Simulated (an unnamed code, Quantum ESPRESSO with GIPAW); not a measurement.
# YOF: telling polymorphs apart by 19F NMR

All values are calculated: GIPAW with PBEsol, plane-wave PAW files from pslibrary 1.0.0 recipes, without spin-orbit coupling (Quantum ESPRESSO with GIPAW, a patched development version). To turn shieldings into shifts, lines fitted to measured solids are used. 19F: δ = (90.6 − σ) / 1.258, zero at CFCl3, fitted to 14 measured values, from BaF2, BaLiF3, CdF2, InF3, K3YF6, KF, LiF, MgF2 and NaF and others, with a scatter of 7.1 ppm r.m.s. (CaF2, LaF3 and ScF3 fall off this line, as semilocal functionals put their cations' empty d or f shells too low, and are left out), on σ without the shape term. Kinds of site that fitted badly were split off after the misses were seen, so the scatter is that of the points kept. Spans are on the shift scale, from tensors without the shape term.

Some cells are computed entries of the Materials Project and may be hypothetical forms.

2 structures of YOF from crystal databases, some of which may be hypothetical or stable only far from ambient conditions:

| form | space group | atoms in the primitive cell | its edges (Å) | geometry | F sites |
| --- | --- | --- | --- | --- | --- |
| A | R-3m | 6 | 6.64, 6.64, 6.64 | atoms and cell relaxed | bound to Y4 (2 atoms) |
| B | P4/nmm | 6 | 3.83, 3.83, 5.45 | atoms relaxed | bound to Y4 (2 atoms) |

One of them gives these 19F lines:

```
δ_iso (ppm)  relative area  span (ppm)
      -87.1              1        63.9
```

Simulated spectrum: 19F MAS at 60 kHz, 23.5 T (941.8 MHz), lines broadened by 2 ppm; rigid lattice, with dipolar and J couplings left out. Its lines over 1.5 % of the strongest:

| δ (ppm) | area |
| --- | --- |
| -23.4 | 0.03 |
| -87.1 | 1.00 |
| -150.8 | 0.03 |

**Question.** Which form is it?

Form A (R-3m). The calculated lines of all forms:

| form | δ_iso (ppm) | relative area | span (ppm) |
| --- | --- | --- | --- |
| A | -87.1 | 1 | 63.9 |
| B | -100.1 | 1 | 10.9 |

What tells it apart: from B, the span (64 against 11 ppm).

Measured cost of this study's runs, whether or not they are used above (PBEsol, YOF, 6 atoms), on shared hosts:

| program | run | k-mesh | cutoff | hardware | wall time |
| --- | --- | --- | --- | --- | --- |
| unnamed code | SCF and fields at the nuclei | 5×5×3 | 420 eV | 2 threads of Arm Neoverse V2 | 1.2 s |
| unnamed code | SCF and fields at the nuclei | 5×5×5 | 420 eV | 4 threads of Arm Neoverse N1 | 2 s |

Each time is that of one step. Some steps read the files of earlier runs, which need not all be listed here.

[Logs are printed without paths, hosts, clocks, repeated set-up lines and the standing remarks that a program may print on its own settings, such as how far it seeks lower states.]

[Hosts, paths, dates, database ids (printed as entryN), source tags and the programs' standing remarks are cut or masked in the printed files.]

[This study's Quantum ESPRESSO runs used a patched development version (8.0dev).]
